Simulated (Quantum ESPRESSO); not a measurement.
# GdAl2: which magnetic order is lowest, part 2 of 3

A self-consistent run ends on one state, which hangs on the start. Several orders of GdAl2 are started in Quantum ESPRESSO and their energies compared.

Quantum ESPRESSO 7.5; PBE with U = 6 eV on Gd f (atomic projectors); plane waves with SSSP 1.3 efficiency PBE potentials, no spin-orbit coupling.

So far, absolute magnetization (μB): step 2 (run 1 (ferro ++)) 15.2.

## (3) Start 2: antiferro +−

Input file pw.in:

```
&CONTROL
  calculation = 'scf'
  prefix = 'pwscf'
  outdir = './tmp'
  pseudo_dir = './pseudo'
  disk_io = 'nowf'
/
&SYSTEM
  ibrav = 0
  celldm(1) = 8
  nat = 6
  ntyp = 3
  ecutwfc = 50
  ecutrho = 400
  nbnd = 34
  occupations = 'smearing'
  smearing = 'fd'
  degauss = 0.00367493
  nspin = 2
  starting_magnetization(1) = 0.3889
  starting_magnetization(2) = -0.3889
  starting_magnetization(3) = 0
/
&ELECTRONS
  conv_thr = 1.2d-08
  electron_maxstep = 150
  mixing_beta = 0.3
/
ATOMIC_SPECIES
Gd1   157.2500 Gd.paw.z_18.atompaw.wentzcovitch.v1.2.upf
Gd2   157.2500 Gd.paw.z_18.atompaw.wentzcovitch.v1.2.upf
Al     26.9815 Al.pbe-n-kjpaw_psl.1.0.0.UPF
CELL_PARAMETERS alat
   0.0000000000000    0.9312083528628    0.9312083528628
   0.9312083528628    0.0000000000000    0.9312083528628
   0.9312083528628    0.9312083528628    0.0000000000000
ATOMIC_POSITIONS crystal
Gd1     0.5000000000    0.5000000000    0.5000000000
Gd2     0.7500000000    0.7500000000    0.7500000000
Al      0.1250000000    0.1250000000    0.1250000000
Al      0.6250000000    0.1250000000    0.1250000000
Al      0.1250000000    0.6250000000    0.1250000000
Al      0.1250000000    0.1250000000    0.6250000000
K_POINTS automatic
8 8 8 0 0 0
HUBBARD {atomic}
U Gd1-4f 6.0000
U Gd2-4f 6.0000
```

Command:

```sh
OMP_NUM_THREADS=1 mpirun -n 4 pw.x -nk 4 -in pw.in > pw.out
```

The log of the run:

```text
[banner, memory and clock lines left out]
Program PWSCF v.7.5 starts

     file Gd.paw.z_18.atompaw.wentzcovitch.v1.2.upf: wavefunction(s)  6S 0P 5D 0D 4F 0F renormalized
     file Gd.paw.z_18.atompaw.wentzcovitch.v1.2.upf: wavefunction(s)  6S 0P 5D 0D 4F 0F renormalized
     file Al.pbe-n-kjpaw_psl.1.0.0.UPF: wavefunction(s)  3S 3P renormalized
     Message from routine setup:
     using ibrav=0 with symmetry is DISCOURAGED, use correct ibrav instead

     bravais-lattice index     =            0
     lattice parameter (alat)  =       8.0000  a.u.
     unit-cell volume          =     826.8763 (a.u.)^3
     number of atoms/cell      =            6
     number of atomic types    =            3
     number of electrons       =        48.00
     number of Kohn-Sham states=           34
     kinetic-energy cutoff     =      50.0000  Ry
     charge density cutoff     =     400.0000  Ry
     scf convergence threshold =      1.2E-08
     mixing beta               =       0.3000
     number of iterations used =            8  plain     mixing
     Exchange-correlation= SLA  PW   PBX  PBC
                           (   1   4   3   4   0   0   0)
     Hubbard projectors: atomic
     Hubbard parameters of DFT+U (Dudarev formulation) in eV:
     U(Gd1-4f) =  6.0000
     U(Gd2-4f) =  6.0000

     Internal variables: lda_plus_u =T, lda_plus_u_kind = 0

     Internal variables: orbital_resolved =F, hub_pot_fix =F, apply_U = F

     celldm(1)=   8.000000  celldm(2)=   0.000000  celldm(3)=   0.000000
     celldm(4)=   0.000000  celldm(5)=   0.000000  celldm(6)=   0.000000

     crystal axes: (cart. coord. in units of alat)
               a(1) = (   0.000000   0.931208   0.931208 )
               a(2) = (   0.931208   0.000000   0.931208 )
               a(3) = (   0.931208   0.931208   0.000000 )

     reciprocal axes: (cart. coord. in units 2 pi/alat)
               b(1) = ( -0.536937  0.536937  0.536937 )
               b(2) = (  0.536937 -0.536937  0.536937 )
               b(3) = (  0.536937  0.536937 -0.536937 )

     PseudoPot. # 1 for Gd read from file:
     Gd.paw.z_18.atompaw.wentzcovitch.v1.2.upf
     Pseudo is Projector augmented-wave + core cor, Zval = 18.0

     PseudoPot. # 2 for Gd read from file:
     Gd.paw.z_18.atompaw.wentzcovitch.v1.2.upf
     Pseudo is Projector augmented-wave + core cor, Zval = 18.0

     PseudoPot. # 3 for Al read from file:
     Al.pbe-n-kjpaw_psl.1.0.0.UPF
     Pseudo is Projector augmented-wave + core cor, Zval =  3.0

     atomic species   valence    mass     pseudopotential
     Gd1              18.00   157.25000     Gd( 1.00)
     Gd2              18.00   157.25000     Gd( 1.00)
     Al                3.00    26.98150     Al( 1.00)

     Starting magnetic structure
     atomic species   magnetization
     Gd1             0.389
     Gd2            -0.389
     Al              0.000

     24 Sym. Ops. (no inversion) found

   Cartesian axes

     site n.     atom                  positions (alat units)
         1        Gd1    tau(   1) = (   0.9312084   0.9312084   0.9312084  )
         2        Gd2    tau(   2) = (   1.3968125   1.3968125   1.3968125  )
         3        Al     tau(   3) = (   0.2328021   0.2328021   0.2328021  )
         4        Al     tau(   4) = (   0.2328021   0.6984063   0.6984063  )
         5        Al     tau(   5) = (   0.6984063   0.2328021   0.6984063  )
         6        Al     tau(   6) = (   0.6984063   0.6984063   0.2328021  )

     number of k points=    29  Fermi-Dirac smearing, width (Ry)=  0.0037
                       cart. coord. in units 2pi/alat
        k(    1) = (   0.0000000   0.0000000   0.0000000), wk =   0.0019531
        k(    2) = (   0.0671171   0.0671171  -0.0671171), wk =   0.0156250
        k(    3) = (   0.1342342   0.1342342  -0.1342342), wk =   0.0156250
        k(    4) = (   0.2013513   0.2013513  -0.2013513), wk =   0.0156250
        k(    5) = (  -0.2684684  -0.2684684   0.2684684), wk =   0.0078125
        [... 24 further k-points ...]

     Dense  grid:   111643 G-vectors     FFT dimensions: (  72,  72,  72)

     Smooth grid:    39597 G-vectors     FFT dimensions: (  48,  48,  48)

     Generating pointlists ...
     new r_m :   0.3185 (alat units)  2.5480 (a.u.) for type    1
     new r_m :   0.3185 (alat units)  2.5480 (a.u.) for type    2
     new r_m :   0.2716 (alat units)  2.1729 (a.u.) for type    3

     Initial potential from superposition of free atoms

     starting charge      47.9805, renormalised to      48.0000

     STARTING HUBBARD OCCUPATIONS:

     =================== HUBBARD OCCUPATIONS ===================
     ------------------------ ATOM    1 ------------------------
     Tr[ns(  1)] (up, down, total) =   7.00000  0.00000  7.00000
     Atomic magnetic moment for atom   1 =   7.00000
     [... lines left out ...]
     ------------------------ ATOM    2 ------------------------
     Tr[ns(  2)] (up, down, total) =   0.00000  7.00000  7.00000
     Atomic magnetic moment for atom   2 =  -7.00000
     [... lines left out ...]
     Number of occupied Hubbard levels =   14.0000

     Atomic wfc used for Hubbard projectors are NOT orthogonalized

     Starting wfcs are   80 randomized atomic wfcs
     Checking if some PAW data can be deallocated...

     Self-consistent Calculation

     iteration #  1     ecut=    50.00 Ry     beta= 0.30
     Davidson diagonalization with overlap
     ethr =  1.00E-02,  avg # of iterations =  2.3

     =================== HUBBARD OCCUPATIONS ===================
     ------------------------ ATOM    1 ------------------------
     Tr[ns(  1)] (up, down, total) =   7.00694  0.02552  7.03245
     Atomic magnetic moment for atom   1 =   6.98142
     [... lines left out ...]
     ------------------------ ATOM    2 ------------------------
     Tr[ns(  2)] (up, down, total) =   0.02409  7.00640  7.03049
     Atomic magnetic moment for atom   2 =  -6.98231
     [... lines left out ...]
     Number of occupied Hubbard levels =   14.0629

     total energy              =   -1525.93821366 Ry
     estimated scf accuracy    <       0.49943238 Ry

     total magnetization       =     0.03 Bohr mag/cell
     absolute magnetization    =    15.33 Bohr mag/cell

     iteration #  2     ecut=    50.00 Ry     beta= 0.30
     Davidson diagonalization with overlap
     ethr =  1.04E-03,  avg # of iterations =  2.0

     total energy              =   -1526.20013316 Ry
     estimated scf accuracy    <       0.25620172 Ry

     total magnetization       =    -0.00 Bohr mag/cell
     absolute magnetization    =    15.30 Bohr mag/cell

     [... further iterations left out ...]

     iteration # 11     ecut=    50.00 Ry     beta= 0.30
     Davidson diagonalization with overlap
     ethr =  1.10E-10,  avg # of iterations =  7.8

     total energy              =   -1526.22179406 Ry
     estimated scf accuracy    <       0.00000001 Ry

     total magnetization       =    -0.00 Bohr mag/cell
     absolute magnetization    =    14.86 Bohr mag/cell

     iteration # 12     ecut=    50.00 Ry     beta= 0.30
     Davidson diagonalization with overlap
     ethr =  3.11E-11,  avg # of iterations =  4.5

     Magnetic moment per site  (integrated on atomic sphere of radius R)
     atom   1 (R=0.318)  charge= 16.1005  magn=  7.1878
     atom   2 (R=0.318)  charge= 16.1005  magn= -7.1882
     atom   3 (R=0.272)  charge=  1.6107  magn= -0.0000
     atom   4 (R=0.272)  charge=  1.6107  magn= -0.0000
     atom   5 (R=0.272)  charge=  1.6107  magn= -0.0000
     atom   6 (R=0.272)  charge=  1.6107  magn= -0.0000

     End of self-consistent calculation

     =================== HUBBARD OCCUPATIONS ===================
     ------------------------ ATOM    1 ------------------------
     Tr[ns(  1)] (up, down, total) =   7.00981  0.02014  7.02994
     Atomic magnetic moment for atom   1 =   6.98967
     [... lines left out ...]
     ------------------------ ATOM    2 ------------------------
     Tr[ns(  2)] (up, down, total) =   0.02013  7.00981  7.02994
     Atomic magnetic moment for atom   2 =  -6.98967
     [... lines left out ...]
     Number of occupied Hubbard levels =   14.0599

     [... lines left out ...]
     the Fermi energy is    10.7637 ev

!    total energy              =   -1526.22179409 Ry
     total all-electron energy =     -3310.792920 Ry
     estimated scf accuracy    <          4.7E-09 Ry
     smearing contrib. (-TS)   =      -0.00304811 Ry
     internal energy E=F+TS    =   -1526.21874598 Ry

     The total energy is F=E-TS. E is the sum of the following terms:
     one-electron contribution =    -259.90664827 Ry
     hartree contribution      =     159.26535303 Ry
     xc contribution           =     -57.70382488 Ry
     ewald contribution        =    -297.93809355 Ry
     Hubbard energy            =       0.00452226 Ry
     one-center paw contrib.   =   -1069.94005458 Ry

     total magnetization       =    -0.00 Bohr mag/cell
     absolute magnetization    =    14.86 Bohr mag/cell

     convergence has been achieved in  12 iterations
```

Wall time 2.6 min (4 MPI ranks of Arm Neoverse V1, shared host); peak memory 1.8 GiB; 11 min of CPU time.

Spin moment in the atom's sphere by atom:

| atom | spin moment in the atom's sphere (μB) |
| --- | --- |
| Gd1 | 7.19 |
| Gd2 | -7.19 |
| Al3 | 0.00 |
| Al4 | 0.00 |
| Al5 | 0.00 |
| Al6 | 0.00 |

Numbers from this step:

| Quantity | Value |
| --- | --- |
| smearing term TS | 0.04147 eV |
| magnetization | 0 μB |
| absolute magnetization | 14.86 μB |
| final state | antiferromagnetic |

## (4) Start 3: antiferro q=(0,0,1/2) +−+−

The cell is doubled to 12 atoms to hold this order. The wavevector q is in fractions of the reciprocal vectors of the crystal's primitive cell, as the cells of these inputs are built from it; moments change sign between cells as cos(2π q·R).

Input file pw.in:

```
&CONTROL
  calculation = 'scf'
  prefix = 'pwscf'
  outdir = './tmp'
  pseudo_dir = './pseudo'
  disk_io = 'nowf'
/
&SYSTEM
  ibrav = 0
  celldm(1) = 8
  nat = 12
  ntyp = 3
  ecutwfc = 50
  ecutrho = 400
  nbnd = 63
  occupations = 'smearing'
  smearing = 'fd'
  degauss = 0.00367493
  nspin = 2
  starting_magnetization(1) = 0.3889
  starting_magnetization(2) = -0.3889
  starting_magnetization(3) = 0
/
&ELECTRONS
  conv_thr = 2.4d-08
  electron_maxstep = 150
  mixing_beta = 0.3
/
ATOMIC_SPECIES
Gd1   157.2500 Gd.paw.z_18.atompaw.wentzcovitch.v1.2.upf
Gd2   157.2500 Gd.paw.z_18.atompaw.wentzcovitch.v1.2.upf
Al     26.9815 Al.pbe-n-kjpaw_psl.1.0.0.UPF
CELL_PARAMETERS alat
   0.0000000000000    0.9312083528628    0.9312083528628
   0.9312083528628    0.0000000000000    0.9312083528628
   1.8624167057256    1.8624167057256    0.0000000000000
ATOMIC_POSITIONS crystal
Gd1     0.5000000000    0.5000000000    0.2500000000
Gd2     0.5000000000    0.5000000000    0.7500000000
Gd1     0.7500000000    0.7500000000    0.3750000000
Gd2     0.7500000000    0.7500000000    0.8750000000
Al      0.1250000000    0.1250000000    0.0625000000
Al      0.1250000000    0.1250000000    0.5625000000
Al      0.6250000000    0.1250000000    0.0625000000
Al      0.6250000000    0.1250000000    0.5625000000
Al      0.1250000000    0.6250000000    0.0625000000
Al      0.1250000000    0.6250000000    0.5625000000
Al      0.1250000000    0.1250000000    0.3125000000
Al      0.1250000000    0.1250000000    0.8125000000
K_POINTS automatic
8 8 4 0 0 0
HUBBARD {atomic}
U Gd1-4f 6.0000
U Gd2-4f 6.0000
```

The log of the run:

```text
     [... lines left out ...]
Program PWSCF v.7.5 starts
     [... lines left out ...]
     number of atoms/cell      =           12
     [... lines left out ...]
     number of electrons       =        96.00
     number of Kohn-Sham states=           63
     kinetic-energy cutoff     =      50.0000  Ry
     charge density cutoff     =     400.0000  Ry
     scf convergence threshold =      2.4E-08
     [... lines left out ...]
      6 Sym. Ops. (no inversion) found
     [... lines left out ...]
     number of k points=    35  Fermi-Dirac smearing, width (Ry)=  0.0037
     [... lines left out ...]
     iteration # 15     ecut=    50.00 Ry     beta= 0.30
     [... lines left out ...]
     Magnetic moment per site  (integrated on atomic sphere of radius R)
     atom   1 (R=0.318)  charge= 16.1054  magn=  7.2683
     atom   2 (R=0.318)  charge= 16.1055  magn= -7.2684
     atom   3 (R=0.318)  charge= 16.1054  magn=  7.2683
     atom   4 (R=0.318)  charge= 16.1054  magn= -7.2684
     atom   5 (R=0.272)  charge=  1.6096  magn= -0.0000
     atom   6 (R=0.272)  charge=  1.6095  magn= -0.0000
     atom   7 (R=0.272)  charge=  1.6096  magn= -0.0000
     atom   8 (R=0.272)  charge=  1.6095  magn= -0.0000
     atom   9 (R=0.272)  charge=  1.6096  magn= -0.0000
     atom  10 (R=0.272)  charge=  1.6095  magn= -0.0000
     atom  11 (R=0.272)  charge=  1.6117  magn= -0.0314
     atom  12 (R=0.272)  charge=  1.6117  magn=  0.0314
     [... lines left out ...]
     Tr[ns(  1)] (up, down, total) =   7.00987  0.01896  7.02884
     [... lines left out ...]
     Tr[ns(  2)] (up, down, total) =   0.01896  7.00987  7.02884
     [... lines left out ...]
     Tr[ns(  3)] (up, down, total) =   7.00987  0.01896  7.02884
     [... lines left out ...]
     Tr[ns(  4)] (up, down, total) =   0.01896  7.00987  7.02884
     [... lines left out ...]
     the Fermi energy is    10.7669 ev
!    total energy              =   -3052.45083143 Ry
     [... lines left out ...]
     estimated scf accuracy    <          5.0E-09 Ry
     smearing contrib. (-TS)   =      -0.00507588 Ry
     [... lines left out ...]
     total magnetization       =    -0.00 Bohr mag/cell
     absolute magnetization    =    30.35 Bohr mag/cell
     convergence has been achieved in  15 iterations
```

Elapsed: 14 min, on 4 MPI ranks; peak memory 3.9 GiB; 54 min of CPU time.

Spin moment in the atom's sphere by atom:

| atom | spin moment in the atom's sphere (μB) |
| --- | --- |
| Gd1 | 7.27 |
| Gd2 | -7.27 |
| Gd3 | 7.27 |
| Gd4 | -7.27 |
| Al5 | 0.00 |
| Al6 | 0.00 |
| Al7 | 0.00 |
| Al8 | 0.00 |
| Al9 | 0.00 |
| Al10 | 0.00 |
| Al11 | -0.03 |
| Al12 | 0.03 |

Read from the output:

* smearing term TS: 0.06906 eV
* magnetization: 0 μB
* absolute magnetization: 30.35 μB
* final state: antiferromagnetic

## (5) Run 4 (no spin polarisation)

Input file pw.in:

```
&CONTROL
  calculation = 'scf'
  prefix = 'pwscf'
  outdir = './tmp'
  pseudo_dir = './pseudo'
  disk_io = 'nowf'
/
&SYSTEM
  ibrav = 0
  celldm(1) = 8
  nat = 6
  ntyp = 2
  ecutwfc = 50
  ecutrho = 400
  nbnd = 34
  occupations = 'smearing'
  smearing = 'fd'
  degauss = 0.00367493
/
&ELECTRONS
  conv_thr = 1.2d-08
  electron_maxstep = 150
  mixing_beta = 0.3
/
ATOMIC_SPECIES
Gd    157.2500 Gd.paw.z_18.atompaw.wentzcovitch.v1.2.upf
Al     26.9815 Al.pbe-n-kjpaw_psl.1.0.0.UPF
CELL_PARAMETERS alat
   0.0000000000000    0.9312083528628    0.9312083528628
   0.9312083528628    0.0000000000000    0.9312083528628
   0.9312083528628    0.9312083528628    0.0000000000000
ATOMIC_POSITIONS crystal
Gd      0.5000000000    0.5000000000    0.5000000000
Gd      0.7500000000    0.7500000000    0.7500000000
Al      0.1250000000    0.1250000000    0.1250000000
Al      0.6250000000    0.1250000000    0.1250000000
Al      0.1250000000    0.6250000000    0.1250000000
Al      0.1250000000    0.1250000000    0.6250000000
K_POINTS automatic
8 8 8 0 0 0
HUBBARD {atomic}
U Gd-4f 6.0000
```

The log of the run:

```text
     [... lines left out ...]
Program PWSCF v.7.5 starts
     [... lines left out ...]
     number of atoms/cell      =            6
     [... lines left out ...]
     number of electrons       =        48.00
     number of Kohn-Sham states=           34
     kinetic-energy cutoff     =      50.0000  Ry
     charge density cutoff     =     400.0000  Ry
     scf convergence threshold =      1.2E-08
     [... lines left out ...]
     48 Sym. Ops., with inversion, found (24 have fractional translation)
     [... lines left out ...]
     number of k points=    29  Fermi-Dirac smearing, width (Ry)=  0.0037
     [... lines left out ...]
     iteration # 32     ecut=    50.00 Ry     beta= 0.30
     [... lines left out ...]
     Tr[ns(  1)] =   7.72428
     [... lines left out ...]
     Tr[ns(  2)] =   7.72428
     [... lines left out ...]
     the Fermi energy is    10.5398 ev
!    total energy              =   -1523.63653204 Ry
     [... lines left out ...]
     estimated scf accuracy    <          6.3E-09 Ry
     smearing contrib. (-TS)   =      -0.04025566 Ry
     [... lines left out ...]
     convergence has been achieved in  32 iterations
```

It took 2.8 min on 4 MPI ranks; peak memory 1.5 GiB; 11 min of CPU time.

This step gave:

```yaml
smearing_term_ts: 0.5477 eV
final_state: non-magnetic (no spin polarisation)
```

(Continued in part 3 of 3.)

[Logs and program files are shortened in this print: banners, set-up blocks, solver, clock and traceback lines can be left out without a mark of their own.]

[Logs are printed without paths, hosts, clocks, repeated set-up lines and the standing remarks that a program may print on its own settings, such as how far it seeks lower states.]

[Hosts, paths, dates, database ids (printed as entryN), source tags and the programs' standing remarks are cut or masked in the printed files.]

[Where a cell is said to come from a database of computed structures, the database is the Materials Project.]
